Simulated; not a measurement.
Entries from a set of simulations; values are calculated unless marked as measured.

**SnSe (Fm-3m): phonons and vibrational spectra**

The structure is cubic, space group Fm-3m (No. 225). The conventional cell has a = 5.898 Å, b = 5.898 Å, c = 5.898 Å, α = 90.00°, β = 90.00°, γ = 90.00°. Nearest to Sn lie 6 Se at 2.95 Å. Nearest to Se lie 6 Sn at 2.95 Å. Farther neighbours and most contacts between anions are not listed.

```yaml
method: DFT LDA, scalar-relativistic, plane waves, norm-conserving pseudopotentials
program: unnamed code
settings_of_one_run: cutoff 1170.09 eV, 12×12×12 k-mesh, 2×2×2 q-mesh, fixed occupations
cost: 4 runs, 4.9 min in all on 4 threads of Arm Neoverse V2, shared host (the runs of this entry)
notes: In doubt: the program warns that the response may not be converged on this k-mesh (in some of the runs), which bears on the force constants and all frequencies. Spin-orbit coupling is left out, which can matter for the heavy elements here. With the macroscopic field of the longitudinal modes the top of the zone-centre spectrum lies at 86 cm⁻¹, against 44 cm⁻¹ without it. The q mesh stands for a supercell only 8.3 Å across, so branches between the solved wavevectors are rough. In at least one run the field response is not settled by the k meshes in reach, so its dielectric tensor, Born charges and longitudinal modes are rough. These are harmonic frequencies at zero temperature: anharmonic shifts, linewidths and thermal expansion are left out.
space_group_after_relaxation_within_0p01_a: Fm-3m
volume_per_atom: 25.6 Å³
gap_on_the_k_mesh: 0.317 eV
highest_optical_mode_at_the_zone_centre_no_lo_to_term: 44.1 cm⁻¹
top_of_the_zone_centre_spectrum_with_the_field: 86.2 cm⁻¹
lowest_optical_zone_centre_mode: 44.1 cm⁻¹
lowest_mode_on_the_q_mesh_acoustic_modes_at_gamma_apart: 44.1 cm⁻¹
highest_frequency_on_the_path_or_at_a_solved_wavevector: 144 cm⁻¹
zero_point_energy_per_atom: 17.3 meV
heat_capacity_at_300_k: 24.5 J/(mol atoms K)
vibrational_entropy_at_300_k: 46.2 J/(mol atoms K)
debye_temperature_second_moment: 178 K
imaginary_modes_on_the_2x2x2_q_mesh: none
```

The structure is a minimum as far as tested: no mode is imaginary at the 3 irreducible wavevectors of the 2×2×2 mesh, and the softest away from the acoustic zeros lies at 44 cm⁻¹. Without the field, the optical modes at Γ form one degenerate level at 44 cm⁻¹.

[Logs are printed without paths, hosts, clocks, repeated set-up lines and the standing remarks that a program may print on its own settings, such as how far it seeks lower states.]

[Hosts, paths, dates, database ids (printed as entryN), source tags and the programs' standing remarks are cut or masked in the printed files.]
